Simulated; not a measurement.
## Sb_C in SiC (F-43m), charge +1

One charge state (+1) of a substitutional impurity in SiC (F-43m), run in a cell of 54 host atoms with 1 C taken out and 1 Sb put in.

Method: plane-wave PAW DFT, r2SCAN; relaxation and single points of a defect supercell at fixed charge in a uniform background.

## Step 1: The starting structure

The cell holds 54 atoms: 27 Si, 26 C and 1 Sb. Cell: a = 9.242 Å, b = 9.242 Å, c = 9.242 Å, α = 60.0°, β = 60.0°, γ = 60.0°. It derives from SiC (space group F-43m). Nearest the centre at fractional (0.417, 0.417, 0.417): Sb28 at 0.00 Å, Si29 at 1.89 Å, Si33 at 1.89 Å, Si45 at 1.89 Å, Si27 at 1.89 Å, C46 at 3.08 Å, C34 at 3.08 Å, C16 at 3.08 Å. The cell carries charge +1.

Coordinates:

```xyz
54
Lattice="0.0000 6.5349 6.5349 6.5349 0.0000 6.5349 6.5349 6.5349 0.0000" Properties=species:S:1:pos:R:3 pbc="T T T"
Si    0.0000    0.0000    0.0000
C     1.0891    1.0891    1.0891
Si    2.1783    2.1783    0.0000
C     3.2674    3.2674    1.0891
Si    4.3566    4.3566    0.0000
C     5.4457    5.4457    1.0891
Si    2.1783    0.0000    2.1783
C     3.2674    1.0891    3.2674
Si    4.3566    2.1783    2.1783
C     5.4457    3.2674    3.2674
Si    6.5349    4.3566    2.1783
C     7.6240    5.4457    3.2674
Si    4.3566    0.0000    4.3566
C     5.4457    1.0891    5.4457
Si    6.5349    2.1783    4.3566
C     7.6240    3.2674    5.4457
Si    8.7132    4.3566    4.3566
C     9.8023    5.4457    5.4457
Si    0.0000    2.1783    2.1783
C     1.0891    3.2674    3.2674
Si    2.1783    4.3566    2.1783
C     3.2674    5.4457    3.2674
Si    4.3566    6.5349    2.1783
C     5.4457    7.6240    3.2674
Si    2.1783    2.1783    4.3566
C     3.2674    3.2674    5.4457
Si    4.3566    4.3566    4.3566
Sb    5.4457    5.4457    5.4457
Si    6.5349    6.5349    4.3566
C     7.6240    7.6240    5.4457
Si    4.3566    2.1783    6.5349
C     5.4457    3.2674    7.6240
Si    6.5349    4.3566    6.5349
C     7.6240    5.4457    7.6240
Si    8.7132    6.5349    6.5349
C     9.8023    7.6240    7.6240
Si    0.0000    4.3566    4.3566
C     1.0891    5.4457    5.4457
Si    2.1783    6.5349    4.3566
C     3.2674    7.6240    5.4457
Si    4.3566    8.7132    4.3566
C     5.4457    9.8023    5.4457
Si    2.1783    4.3566    6.5349
C     3.2674    5.4457    7.6240
Si    4.3566    6.5349    6.5349
C     5.4457    7.6240    7.6240
Si    6.5349    8.7132    6.5349
C     7.6240    9.8023    7.6240
Si    4.3566    4.3566    8.7132
C     5.4457    5.4457    9.8023
Si    6.5349    6.5349    8.7132
C     7.6240    7.6240    9.8023
Si    8.7132    8.7132    8.7132
C     9.8023    9.8023    9.8023
```

Known beforehand: the electronic dielectric constant, 7.06, and the static one, 10.43, computed on the host (DFPT, PBEsol, on the r2SCAN cell), and a cell off the functional's own equilibrium shifts the ionic part.

The cell's shortest repeat is 9.2 Å.

## Step 2: Geometry, r2SCAN

Each atom starts 0.05 Å or so off its site in a random direction: a symmetric start keeps its symmetry, and would miss off-centre moves and Jahn–Teller distortions. Forces are taken on a 2×2×2 shifted mesh. The cell holds 1 electron fewer than the neutral one, with a uniform background that keeps it neutral on the whole.

qp1.relax/input.yaml

```yaml
crystal:
  lattice:
    - [0.0, 2.17829624, 2.17829624]
    - [2.17829624, 0.0, 2.17829624]
    - [2.17829624, 2.17829624, 0.0]
  atoms:
    - { symbol: Si, position: [0.0, 0.0, 0.0] }
    - { symbol: C, position: [0.25, 0.25, 0.25] }
  supercell: [3, 3, 3]
  defects: [{ substitution: { at: 27, symbol: Sb } }]
total_charge: 1
basis:
  ecutwfc: 500
  xc_grid: 2
hamiltonian:
  xc: r2scan
  pseudopotentials: { kind: paw, paw: { folder: soft_1 } }
kpoints:
  mp_grid: { grid: [2, 2, 2], shift: [0.5, 0.5, 0.5] }
scf:
  occupations: { method: fixed }
  max_iter: 80
output:
  forces: true
  charged_corrections: { epsilon: 7.06, static_epsilon: 10.43 }
relax:
  f_tol: 0.02
  max_steps: 80
  random_displacement: { amplitude: 0.05, seed: 2905 }
checkpoint:
  write: "../qp1.relax.run"
  compress: false
  write_wavefunctions: true
  write_every: 100000
```

On the command line:

```console
$ dft run input.yaml --threads 4 --pin off --max-ram 7536MiB --backend cpu --events-out ev --progress --plain --runs-dir out
```

Numbers of over 12 decimals in the logs are rounded to 6 here.

Output:

```text
[... repeated set-up lines and file paths are left out, and long positions are rounded to six places ...]
Engine: dft, x86_64-unknown-linux-gnu
Pseudopotentials: kind: paw
Pseudopotential: Si, paw, valence charge 4, recommended cutoff 500 eV (meta_gga), soft_1/Si.paw
Pseudopotential: C, paw, valence charge 4, recommended cutoff 500 eV (meta_gga), soft_1/C.paw
Pseudopotential: Sb, paw, valence charge 15, recommended cutoff 500 eV (meta_gga), soft_1/Sb.paw
Functional definition: r2SCAN
  parameter k0 = 0.174
  parameter k1 = 0.065
  parameter a1 = 4.9479
  exchange = r2scan_x(k0 = k0, k1 = k1, a1 = a1)
  correlation = r2scan_c
Crystal: 54 atoms, lattice volume = 558.142 Å³
Basis set: ecut = 500 eV, 14163 PW (Γ), exchange–correlation on 144×144×144 points (8 copies of the dense FFT grid, shifted against one another)
Bands: 167, of which v1, the nominal top of the filled ones, is band 113 counted from 1 (112 counted from 0)
Symmetry: 1 space group operations
k-points: 4 of 8 (time reversal used)
Non-local potential: Si, projectors of the file, l = 0: 2, l = 1: 2, l = 2: 1
Non-local potential: C, projectors of the file, l = 0: 2, l = 1: 2, l = 2: 1
Non-local potential: Sb, projectors of the file, l = 0: 2, l = 1: 2, l = 2: 2, l = 3: 1
PAW form: soft (Blöchl's): semilocal exchange-correlation on the pseudo side does not see the compensation charge
PAW frozen core: Si, regenerated for the run's functional (the file was generated under x = pbe(κ = 0.804, μ = 0.219515), c = pbe(β = 0.066725))
PAW frozen core: C, regenerated for the run's functional (the file was generated under x = pbe(κ = 0.804, μ = 0.219515), c = pbe(β = 0.066725))
PAW frozen core: Sb, regenerated for the run's functional (the file was generated under x = pbe(κ = 0.804, μ = 0.219515), c = pbe(β = 0.066725))
PAW one-centre angular grid: Si, 302 points (default); XC on 160 Gauss nodes
PAW one-centre angular grid: C, 302 points (default); XC on 219 of its mesh's 2255 points in the sphere
PAW one-centre angular grid: Sb, 590 points (default); XC on 160 Gauss nodes
Initial density: superposition of atomic densities (chi_scale 0.1, normalization cell, long waves kept (reshape's long-wave potential 0.14 eV rms))
Initial wavefunctions: pseudopotential atomic-orbital guess
Functional: x = r2scan, c = r2scan; τ floored in thin density (d = 2e-4 eV/Å³)
SCF iter   1: F=—  HF=-30329.850877 eV  |F-HF|=—  |Δ(HF+E_count)|=         —  Δρ=1.33e-1  dr2=1.21e2  dr2_τ=1.36e1  ethr=3.10e-3  ⟨swp⟩=5.0  Hψ=2352  notcnv=0  defer=200
preconditioner: auto → Resta (q_TF=auto, 2.347 Å⁻¹)  ε∞=3.9  [insulator: Δε(μ)=3.200 eV  Ē_g=13.557 eV  n_scr=112 (ndim 8)  ℏωp=23.1 eV  f_vac=0.000  ε∞_Penn≈3.9]
SCF iter   2: F=—  HF=-30300.273623 eV  |F-HF|=—  |Δ(HF+E_count)|=    2.96e1  Δρ=5.00e-2  dr2=1.33e1  dr2_τ=1.37e0  ethr=3.10e-3  ⟨swp⟩=3.0  Hψ=1412  notcnv=0  defer=204
SCF iter   3: F=—  HF=-30300.898883 eV  |F-HF|=—  |Δ(HF+E_count)|=   6.25e-1  Δρ=1.89e-2  dr2=1.37e0  dr2_τ=4.64e-2  ethr=3.10e-3  ⟨swp⟩=2.5  Hψ=973  notcnv=0  defer=206
SCF iter   4: F=—  HF=-30301.139008 eV  |F-HF|=—  |Δ(HF+E_count)|=   2.40e-1  Δρ=1.85e-3  dr2=1.38e-2  dr2_τ=1.73e-3  ethr=6.05e-4  ⟨swp⟩=3.0  Hψ=923  notcnv=0  defer=208
SCF iter   5: F=—  HF=-30301.142369 eV  |F-HF|=—  |Δ(HF+E_count)|=   3.36e-3  Δρ=5.19e-4  dr2=1.30e-3  dr2_τ=1.32e-4  ethr=6.10e-6  ⟨swp⟩=3.0  Hψ=951  notcnv=0  defer=208
SCF iter   6: F=—  HF=-30301.142419 eV  |F-HF|=—  |Δ(HF+E_count)|=   4.94e-5  Δρ=1.32e-4  dr2=1.06e-4  dr2_τ=1.25e-5  ethr=5.77e-7  ⟨swp⟩=2.0  Hψ=1128  notcnv=0  defer=208
SCF iter   7: F=-30301.142423 eV  HF=-30301.142422 eV  |F-HF|=4.58e-7  |Δ(HF+E_count)|=   3.76e-6  Δρ=2.89e-5  dr2=4.07e-6  dr2_τ=2.57e-7  ethr=4.42e-9  ⟨swp⟩=4.0  Hψ=2545  notcnv=0
SCF 1 converged in 7 iterations: F = -30301.142423 eV  dr2 = 4.07e-6
  greatest PAW one-centre occupation: 0.996 electrons in one spin orbital (limit 2), on the Sb atom at site 27 (counted from 0), in its partial waves of l = 2
relax step   1: F+E_penalty+E_count = -30301.14242281 eV  Δ(F+E_penalty+E_count) = +0.000e0 eV  max|allowed force component| = 1.631e1 eV/Å  Δτ_max = 0.0000 Å  (7 SCF iters, dr2 threshold 1.00e-5 eV, accepted)
[... the SCF cycles and remarks between the steps are left out from here to the last step ...]
relax step   2: F+E_penalty+E_count = -30312.36904761 eV  Δ(F+E_penalty+E_count) = -1.123e1 eV  max|allowed force component| = 6.434e0 eV/Å  Δτ_max = 0.1950 Å  (5 SCF iters, dr2 threshold 1.00e-4 eV, accepted)
relax step   3: F+E_penalty+E_count = -30316.62708228 eV  Δ(F+E_penalty+E_count) = -4.258e0 eV  max|allowed force component| = 5.735e-1 eV/Å  Δτ_max = 0.2000 Å  (6 SCF iters, dr2 threshold 1.00e-4 eV, accepted)
relax step   4: F+E_penalty+E_count = -30316.77554306 eV  Δ(F+E_penalty+E_count) = -1.485e-1 eV  max|allowed force component| = 1.218e-1 eV/Å  Δτ_max = 0.0354 Å  (5 SCF iters, dr2 threshold 2.06e-5 eV, accepted)
relax step   5: F+E_penalty+E_count = -30316.78150294 eV  Δ(F+E_penalty+E_count) = -5.960e-3 eV  max|allowed force component| = 1.825e-2 eV/Å  Δτ_max = 0.0058 Å  (5 SCF iters, dr2 threshold 9.27e-7 eV, accepted)
iter 1 solved again at ethr=1.86e-11 eV; its pass at ethr=3.10e-3 eV (dr2=4.20e-8 eV) is discarded
SCF iter   1: F=—  HF=-30316.781503 eV  |F-HF|=—  |Δ(HF+E_count)|=         —  Δρ=2.75e-6  dr2=4.21e-8  dr2_τ=3.82e-9  ethr=1.86e-11  ⟨swp⟩=1.0  Hψ=1572  notcnv=0  defer=190
SCF iter   2: F=-30316.781503 eV  HF=-30316.781503 eV  |F-HF|=4.25e-9  |Δ(HF+E_count)|=   6.92e-9  Δρ=1.59e-6  dr2=1.33e-8  dr2_τ=3.05e-10  ethr=1.86e-11  ⟨swp⟩=3.0  Hψ=1557  notcnv=0
SCF 6 converged in 2 iterations: F = -30316.781503 eV  dr2 = 1.33e-8
relax step   6: F+E_penalty+E_count = -30316.78150295 eV  Δ(F+E_penalty+E_count) = -8.691e-9 eV  max|allowed force component| = 1.825e-2 eV/Å  Δτ_max = 0.0000 Å  (2 SCF iters, accepted)
NSCF: frozen V_eff on 4 k-points
the band table was solved once a step of the walk had ended and its energy, with any forces and stress, was formed, with the checks that follow a solve (3941 applications of the Hamiltonian). They found nothing against the state; [...]
iter 1 solved again at ethr=5.88e-12 eV; its pass at ethr=3.10e-3 eV (dr2=1.33e-8 eV) is discarded
SCF iter   1: F=—  HF=-30316.781503 eV  |F-HF|=—  |Δ(HF+E_count)|=         —  Δρ=1.59e-6  dr2=1.33e-8  dr2_τ=3.04e-10  ethr=5.88e-12  ⟨swp⟩=1.0  Hψ=1868  notcnv=0
SCF iter   2: F=-30316.781503 eV  HF=-30316.781503 eV  |F-HF|=2.05e-9  |Δ(HF+E_count)|=   3.46e-9  Δρ=1.01e-6  dr2=5.42e-9  dr2_τ=7.78e-11  ethr=5.88e-12  ⟨swp⟩=3.0  Hψ=1464  notcnv=0
SCF 7 converged in 2 iterations: F = -30316.781503 eV  dr2 = 5.42e-9
NSCF: frozen V_eff on 4 k-points
the band table was solved once a step of the walk had ended and its energy, with any forces and stress, was formed, with the checks that follow a solve (2493 applications of the Hamiltonian). They found nothing against the state; [...]
SCF converged after 2 iterations
Free energy (F): -30316.781503 eV
Harris-Foulkes:  -30316.781503 eV  (|F-HF|=2.05e-9)
Internal energy: -30316.781503 eV  (E = F + TS)
E sigma→0 (E₀):  -30316.781503 eV
Fermi energy:    10.445768 eV
--- Per-component energies (eV) ---
  E_band       = 613.535603
  E_kinetic    = 3713.471088
  E_local      = -4233.802232  (includes V_loc(G=0)·N_el)
  E_nonlocal   = 1565.177742
  E_hartree    = 1630.161232
  E_xc         = -2786.394848
  E_vxc        = -3216.596168  (∫ρ·V_xc dr)
  E_paw        = -21209.801199  (= ΣΔE_a)
  E_vpaw       = -625.145104  (= ΣTr[D̂ρ^β])
  E_aug_tail   = 0.000421  (compensation charges beyond the density's cutoff)
  E_vtau       = 150.107371  (kinetic-family band-sum trace: ∫τ·v_τ [+ j·A + Jᵃ·Aᵃ] dr)
  E_ewald      = -8993.391949
  E_core_change = -2.201758  (= ΣΔE_core)
  E_smearing   = -0.000000  (= −TS)
  E_closure    = -0.000000  (closes the sum)
  E_deformation_potential = 18.671459  (in the stress; not in F)
  Σ components = -30316.781503   (vs F -30316.781503, Δ=0.00e0)
--- Forces (eV/Å), atoms counted from 1 ---
  atom   1  Si     0.00117710    -0.00317854     0.00072989
  atom   2  C     -0.00587842    -0.00014903     0.00497279
  [... 9 atoms left out ...]
  atom  12  C      0.00124523     0.00253642     0.00177745
  [... 3 atoms left out ...]
  atom  16  C     -0.00437546    -0.01157107     0.00803837
  [... 10 atoms left out ...]
  atom  27  Si     0.00951447     0.00570632     0.00002374
  atom  28  Sb    -0.00458148     0.00428436     0.01461825
  atom  29  Si    -0.00887157    -0.00229346     0.00463439
  atom  30  C     -0.00115296    -0.00191486    -0.00000830
  [... 2 atoms left out ...]
  atom  33  Si    -0.00810610     0.01034546    -0.00445241
  atom  34  C      0.00106412    -0.00423290     0.00089651
  [... 10 atoms left out ...]
  atom  45  Si     0.00989347    -0.01470550    -0.01820000
  atom  46  C     -0.00086239     0.00608178     0.00184404
  [... 8 atoms left out ...]
  max |Σ_I F_I| component: 2.49e-3 eV/Å
--- Charged-cell corrections in eV (Makov–Payne, q = +1.000 e, ε = 10.430) ---
  F (periodic)     = -30316.781503  (uncorrected; the corrections below are reported, never added to it)
  E_corr1          = +0.242156  (monopole, q²α_M/2εL)
  F Makov-Payne    = -30316.539347  (F + E_corr1; no measured alignment; for a localised charge, not one spread in a band: unchecked)
  no potential alignment in this run, which stands beside a crystal: run the host's input off dft write-host-input, and read the two finished runs by dft place-levels (neither reads a slab, a wire or a sheet, whose cell leaves a vacuum)
--- Band table (eV) ---
  k-point 0: bands = ["-18.1377", "-18.1351", "-18.1348", "-18.0428", [... 159 left out ...] "18.3878", "18.6318", "18.6638", "18.8929"]
  k-point 1: bands = ["-18.1377", "-18.1351", "-18.1348", "-18.0428", [... 159 left out ...] "18.5926", "18.6151", "18.6968", "18.7308"]
  [... further k-points left out ...]
--- Relaxed structure (6 steps of the walk, 6 accepted, 0 SCFs on fresh bases) ---
  F+E_penalty+E_count = -30316.78150295 eV   max|allowed force component| = 1.825e-2 eV/Å
  atoms:
    - { symbol: Si, position: [-0.000638, -0.000285, 0.000163] }
    - { symbol: C, position: [0.082809, 0.083199, 0.083644] }
    [... 9 atoms left out ...]
    - { symbol: C, position: [0.075375, 0.417094, 0.756251] }
    [... 3 atoms left out ...]
    - { symbol: C, position: [0.075389, 0.755805, 0.417580] }
    [... 10 atoms left out ...]
    - { symbol: Si, position: [0.315713, 0.316058, 0.316459] }
    - { symbol: Sb, position: [0.415927, 0.416306, 0.416809] }
    - { symbol: Si, position: [0.315762, 0.316210, 0.717605] }
    - { symbol: C, position: [0.416726, 0.417116, 0.756115] }
    [... 2 atoms left out ...]
    - { symbol: Si, position: [0.315782, 0.717146, 0.316613] }
    - { symbol: C, position: [0.416739, 0.755664, 0.417530] }
    [... 10 atoms left out ...]
    - { symbol: Si, position: [0.716819, 0.316197, 0.316587] }
    - { symbol: C, position: [0.755332, 0.417115, 0.417496] }
    [... 8 atoms left out ...]
```

Elapsed: 2.7 min, on 4 threads of Intel Xeon Platinum 8259CL at 2.50GHz (Skylake/Cascade Lake), shared host; peak memory 2.9 GiB; 9.9 min of CPU time.

Step by step:

```csv
step,energy less that of the first step (eV),largest force component (eV/Å)
1,0.0000,16.3099
2,-11.2266,6.4342
3,-15.4847,0.5735
4,-15.6331,0.1218
5,-15.6391,0.0183
6,-15.6391,0.0182
```

The atoms that moved most (Å, from the sites as typed, ahead of the random displacement, the mean shift of all atoms taken out):

```csv
atom,dx,dy,dz,length
Si27,-0.223,-0.223,-0.222,0.385
Si45,-0.221,0.221,0.221,0.383
Si29,0.221,0.221,-0.221,0.383
Si33,0.221,-0.221,0.221,0.383
C12,0.044,-0.008,-0.044,0.063
C16,0.044,-0.043,-0.008,0.062
C40,-0.044,0.044,-0.008,0.062
C22,-0.044,0.008,-0.044,0.062
```

The largest force component ends at 0.0182 eV/Å, within the tolerance of 0.02 eV/Å. The energy fell by 15.64 eV, counted from the randomly displaced start.

Neighbours of Sb28 at the end:

```csv
atom,distance (Å)
Si29,2.270
Si27,2.270
Si33,2.270
Si45,2.270
C10,3.140
C22,3.140
C26,3.141
C24,3.142
C12,3.142
C40,3.142
C16,3.142
C32,3.143
C44,3.143
C30,3.143
C34,3.143
C46,3.144
```

(Part 1 of 2 ends here.)

[Logs are printed without paths, hosts, clocks, repeated set-up lines and the standing remarks that a program may print on its own settings, such as how far it seeks lower states.]

[Hosts, paths, dates, database ids (printed as entryN), source tags and the programs' standing remarks are cut or masked in the printed files.]

[A defect's name tells the site on which it was built; relaxed atoms can leave that site.]

[For some hosts the program warned that the k-mesh of the response run may be too coarse for force constants and the static dielectric constant; such warnings are not shown here.]
